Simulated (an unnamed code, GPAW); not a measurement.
**TiBr (model structure) sheet: optical absorption**

Wanted: the polarisability per area and the absorbance of a TiBr (model structure) sheet. The structure is a model built here, which may or may not match a known phase. The cell is first relaxed with the unnamed code.

Method: DFT, PBE, plane-wave PAW (GPAW data sets), scalar-relativistic, RPA, optical limit, in GPAW 26.7.0.

Most raw output is cut from this account.

## Step 1: Starting point

The cell holds 4 atoms: 2 Br and 2 Ti. Cell: a = 3.296 Å, b = 3.296 Å, c = 35.902 Å, α = 90.0°, β = 90.0°, γ = 120.0°. All Zr replaced by Ti in a single layer of ZrBr. Vacuum lies along c. The height across the vacuum is the one that the program set for its solve, not the one typed.

## Step 2: Relaxation

The structure was built or cut out here, so it is relaxed before any spectrum is computed.

This step: DFT, PBE, plane-wave PAW, default files, scalar-relativistic, relaxation (unnamed code).

input.yaml reads:

```yaml
crystal:
  lattice:
    - [3.2963050273, 2.9e-09, 0.0]
    - [-1.6481525162, 2.8546838909, 0.0]
    - [0.0, 0.0, 22.34130055]
  atoms:
    - { symbol: Br, position: [0.0, 0.0, 0.3645758] }
    - { symbol: Br, position: [0.3333333333, 0.6666666667, 0.6354242] }
    - { symbol: Ti, position: [0.0, 0.0, 0.55268295] }
    - { symbol: Ti, position: [0.3333333333, 0.6666666667, 0.44731705] }
  periodic: [true, true, false]
kpoints:
  mp_grid: { grid: [8, 8, 1] }
scf:
  occupations: { method: fermi_dirac, width: 0.05 }
hamiltonian:
  xc: pbe
output:
  forces: true
  stress: true
relax:
  f_tol: 0.02
  max_steps: 50
  cell: {}
```

On the command line:

```sh
$ dft run input.yaml --threads 1 --pin off --max-ram 4096MiB --backend cpu --events-out ev --progress --plain --runs-dir out
```

Run time: 34 s. Hardware: 1 thread of Arm Neoverse V1, shared host; peak memory 0.5 GiB.

With the open boundary the program solves in a cell lengthened to 35.9 Å along the normal; volumes below are of that cell.

Step by step:

```tsv
step	energy less that of the first step (eV)	largest force component (eV/Å)	volume (Å³)
1	0.0000	0.4308	337.84
2	0.0239	1.4837	337.53
3	-0.0887	0.1935	340.05
4	-0.0974	0.0633	339.43
5	-0.0980	0.0022	339.58
6*	-0.0981	0.0023	339.58
```

Relaxation steps marked * repeat the geometry before them on a plane-wave basis chosen anew for their cell, so energy and pressure can jump there. Relaxation step 2 was tried and not accepted.

The run keeps the 12 symmetry operations that it works with, so distortions that break them were not tested.

```tsv
cell as run	before	after	change
a (Å)	3.296	3.305	+0.3 %
b (Å)	3.296	3.305	+0.3 %
```

The atoms that moved most (Å, along periodic axes as changes of fractional coordinates times the final cell, across vacuum about the mean position):

```tsv
atom	dx	dy	dz	length
Br1	0.000	0.000	0.131	0.131
Br2	0.000	0.000	-0.131	0.131
Ti4	0.000	0.000	0.084	0.084
Ti3	0.000	0.000	-0.084	0.084
```

Final coordinates:

```xyz
4
Lattice="3.3048 0.0000 0.0000 -1.6524 2.8620 0.0000 0.0000 0.0000 35.9022" Properties=species:S:1:pos:R:3
Br    0.0000    0.0000    8.2760
Br    0.0000    1.9080   14.0653
Ti    0.0000    0.0000   12.2632
Ti    0.0000    1.9080   10.0781
```

The relaxation ends with a largest force component of 0.0023 eV/Å.

## Step 3: Ground state

First the ground state: is it a metal or has it a gap?

This step: DFT, PBE, plane-wave PAW (GPAW data sets), scalar-relativistic, ground state (GPAW 26.7.0).

The cell differs from the one that the last finished run ended in (c 35.902 → 22.341 Å).

gs.py reads:

```python
from ase import Atoms
from ase.dft.bandgap import bandgap
from gpaw import GPAW, PW, FermiDirac

atoms = Atoms(['Br', 'Br', 'Ti', 'Ti'],
              cell=[[3.304802228276, 0.000000002922, 0.000000000000],
                    [-1.652401116669, 2.862042682710, 0.000000000000],
                    [0.000000000000, 0.000000000000, 22.341300550000]],
              scaled_positions=[[1.000000000000, 1.000000000000, 0.370432916200],
                                [0.333333333333, 0.666666666667, 0.629567083800],
                                [1.000000000000, 1.000000000000, 0.548904402300],
                                [0.333333333333, 0.666666666667, 0.451095597700]],
              pbc=[True, True, False])
atoms.calc = GPAW(mode=PW(450), xc='PBE', kpts={'size': (8, 8, 1), 'gamma': True},
                  occupations=FermiDirac(0.05), maxiter=150, txt='gs.txt')
print('energy (eV)', atoms.get_potential_energy())
print('Fermi level (eV)', atoms.calc.get_fermi_level())
print('valence electrons', atoms.calc.get_number_of_electrons())
print('gap (eV)', bandgap(atoms.calc, output=None)[0])
print('direct gap (eV)', bandgap(atoms.calc, direct=True, output=None)[0])
atoms.calc.write('gs.gpw')
```

On the command line:

```sh
$ OMP_NUM_THREADS=1 python gs.py
```

This run has no spin polarisation, although Ti can carry a moment.

Read-outs, printed or worked out from the files:

```
energy       : -19.45 eV
Fermi energy : 0.3007 eV
electrons    : 38
```

There are states at the Fermi level within the smearing, so the occupations stay smeared and the carriers get a Drude term.

## Step 4: Bands for the response

The response needs many more empty bands than the density does.

This step: DFT, PBE, plane-wave PAW (GPAW data sets), scalar-relativistic, bands at fixed density (GPAW 26.7.0).

nscf.py reads:

```python
from ase.dft.bandgap import bandgap
from gpaw import GPAW, FermiDirac

calc = GPAW('gs.gpw').fixed_density(kpts={'size': (30, 30, 1), 'gamma': True}, nbands=65, convergence={'bands': 59},
                                    occupations=FermiDirac(0.05), txt='nscf.txt')
print('gap (eV)', bandgap(calc, output=None)[0])
print('direct gap (eV)', bandgap(calc, direct=True, output=None)[0])
print('top band over the Fermi level (eV)', min(calc.get_eigenvalues(kpt=k)[58] for k in range(len(calc.get_ibz_k_points()))) - calc.get_fermi_level())
calc.write('full.gpw', mode='all')
```

On the command line:

```sh
$ OMP_NUM_THREADS=1 python nscf.py
```

## Step 5: Dielectric function, RPA

Local fields let the induced charge screen the field inside the cell, which as a rule lowers ε, most along directions where the density is uneven.

This step: DFT, PBE, plane-wave PAW (GPAW data sets), scalar-relativistic, RPA, optical limit (GPAW 26.7.0).

df.py reads:

```python
from gpaw.response.df import DielectricFunction

df = DielectricFunction('full.gpw', frequencies={'type': 'nonlinear', 'domega0': 0.03, 'omega2': 8},
                        ecut=30,
                        eta=0.1,
                        nbands=59,
                        truncation='2D',
                        rate=0.1,
                        txt='df.txt')
for direction in ['x', 'z']:
    df.get_polarizability(xc='RPA', direction=direction, filename=f'df_{direction}.csv')
```

On the command line:

```sh
$ OMP_NUM_THREADS=1 python df.py
```

Read-outs, printed or worked out from the files:

| Item | Value |
| --- | --- |
| strongest absorbance peak | 10.43 eV |
| peak absorbance | 15.98 % |

Some rows of df_x.csv (energy; Re and Im without local fields; Re and Im with them):

```text
0.000000, 216.189331, -0.000000, 215.812928, -0.000000
0.460735, 5.057315, 15.652039, 4.550584, 15.719356
0.943989, 7.883694, 13.147921, 7.748067, 12.610901
1.451455, -2.834089, 14.294758, -2.859718, 15.154307
1.984998, 0.529627, 4.813925, -0.445216, 4.460154
2.546682, 3.904022, 4.063294, 3.493151, 3.882746
3.138794, 2.944537, 8.232514, 3.059991, 6.481881
3.763875, 0.266249, 4.973122, 0.325122, 5.512966
4.424758, -0.666258, 3.467375, -1.017803, 3.389154
5.124608, 0.385240, 2.642222, -0.062635, 2.421265
5.866977, 0.615344, 2.170661, 0.332529, 2.091098
6.655862, 0.493941, 3.029115, 0.142893, 2.723944
7.495775, -0.287391, 1.905078, -0.453956, 1.761788
8.391833, 1.087449, 2.471735, 0.668953, 2.246414
9.349861, 0.185495, 2.058907, -0.309597, 1.796799
10.376517, -0.184676, 4.258856, 0.008311, 2.875667
11.479449, -1.421961, 2.250813, -1.131228, 1.770592
12.667487, -1.156171, 2.178534, -0.596774, 1.483286
13.950874, -1.592586, 1.251477, -1.003118, 1.331931
15.341572, -1.300541, 0.849843, -0.895911, 0.981419
```

The absorbance of the free sheet, E ∥ x has structure finer than the step of the table below, so its rows give means over 0.5 eV, whole bins alone (the curve runs from 0.305 to 15.7 eV). Peaks (eV: height): 1.35: 13.4, 3.34: 15.2, 3.85: 12.4, 7.10: 10.8, 8.89: 13.6, 10.45: 16.0, 13.00: 11.9.

Table of absorbance of the free sheet, E ∥ x by photon energy; means over each step:

```tsv
photon energy (eV)	absorbance of the free sheet, E ∥ x (%)
1.0	7.34
1.5	10.2
2.0	5.15
2.5	5.60
3.0	10.2
3.5	12.3
4.0	11.4
4.5	8.64
5.0	7.47
5.5	7.60
6.0	7.81
6.5	9.82
7.0	10.4
7.5	7.83
8.0	7.62
8.5	11.1
9.0	12.1
9.5	9.70
10.0	12.5
10.5	15.5
11.0	14.7
11.5	11.9
12.0	10.4
12.5	10.2
13.0	11.5
13.5	10.9
14.0	10.3
14.5	9.49
15.0	8.42
```

The Im polarisability per area has structure finer than the step of the table below, so its rows give means over 0.5 eV, whole bins alone (the curve runs from 0.305 to 15.7 eV). Peaks (eV: height): E ∥ x 1.35: 18.1, 3.34: 8.52; E ∥ z 10.88: 0.346, 13.43: 0.459.

Im polarisability per area against photon energy; means over each step:

```tsv
photon energy (eV)	E ∥ x (Å)	E ∥ z (Å)
1.0	12.4	0.00258
1.5	12.5	0.00318
2.0	4.33	0.00397
2.5	3.70	0.00588
3.0	5.92	0.0120
3.5	6.42	0.0127
4.0	5.09	0.0130
4.5	3.32	0.0241
5.0	2.54	0.0499
5.5	2.36	0.0654
6.0	2.22	0.112
6.5	2.64	0.0809
7.0	2.63	0.0879
7.5	1.79	0.0838
8.0	1.62	0.0704
8.5	2.31	0.115
9.0	2.43	0.130
9.5	1.78	0.203
10.0	2.27	0.253
10.5	2.77	0.271
11.0	2.49	0.323
11.5	1.85	0.290
12.0	1.52	0.247
12.5	1.43	0.304
13.0	1.59	0.378
13.5	1.44	0.448
14.0	1.30	0.401
14.5	1.14	0.427
15.0	0.966	0.428
```

Re polarisability per area against photon energy:

```tsv
photon energy (eV)	E ∥ x (Å)	E ∥ z (Å)
0.5	4.84	0.561
1.0	7.24	0.567
1.5	-3.97	0.571
2.0	-0.377	0.577
2.5	3.29	0.584
3.0	3.31	0.592
3.5	-1.07	0.596
4.0	-0.628	0.611
4.5	-0.931	0.637
5.0	-0.314	0.637
5.5	-0.257	0.669
6.0	0.429	0.627
6.5	0.398	0.627
7.0	-0.0792	0.641
7.5	-0.448	0.629
8.0	0.484	0.701
8.5	0.564	0.705
9.0	-0.433	0.753
9.5	0.0640	0.754
10.0	0.564	0.765
10.5	-0.324	0.730
11.0	-0.834	0.677
11.5	-1.10	0.659
12.0	-0.921	0.694
12.5	-0.706	0.761
13.0	-0.734	0.800
13.5	-0.903	0.704
14.0	-1.00	0.707
14.5	-0.984	0.693
15.0	-0.926	0.734
15.5	-0.951	0.811
```

## Step 6: Outcome

```json
{
 "strongest absorbance peak": "10.4 eV",
 "peak absorbance": "16.0 %"
}
```

In words: At this level (PBE, RPA) the TiBr sheet is metallic or nearly so and absorbs 4.3 % of green light at normal incidence. In the base run the highest peak of the absorbance, the carriers’ rise at the lowest energies apart, is 16.0 % of normally incident light, at 10.43 eV (E ∥ x, up to 16 eV). The carriers' damping of 0.1 eV is typed, not computed; it shapes the response at the lowest energies. The run has no spin polarisation; magnetic order or correlation, untested here, could change the spectrum. The sum runs over mesh points, so small or evenly spaced maxima can still be ripples of the mesh. The curves end at 16 eV, about where the summed bands run out. GPAW gives the polarisability directly, with the Coulomb interaction cut off across the sheet. In this version of GPAW the matrix elements of the optical limit are incomplete, which can lower ε − 1 by up to a tenth where first-row anions or d states rule, and shift it by more in d metals. GPAW's carrier term has the form −ωp²/(ω + i·rate)², which damps like twice the rate and fails at low energy, so the curves leave the lowest energies out.

[Machine, clock and banner lines and Python warnings are left out of the logs.]

[Logs are printed without paths, hosts, clocks, repeated set-up lines and the standing remarks that a program may print on its own settings, such as how far it seeks lower states.]

[Hosts, paths, dates, database ids (printed as entryN), source tags and the programs' standing remarks are cut or masked in the printed files.]
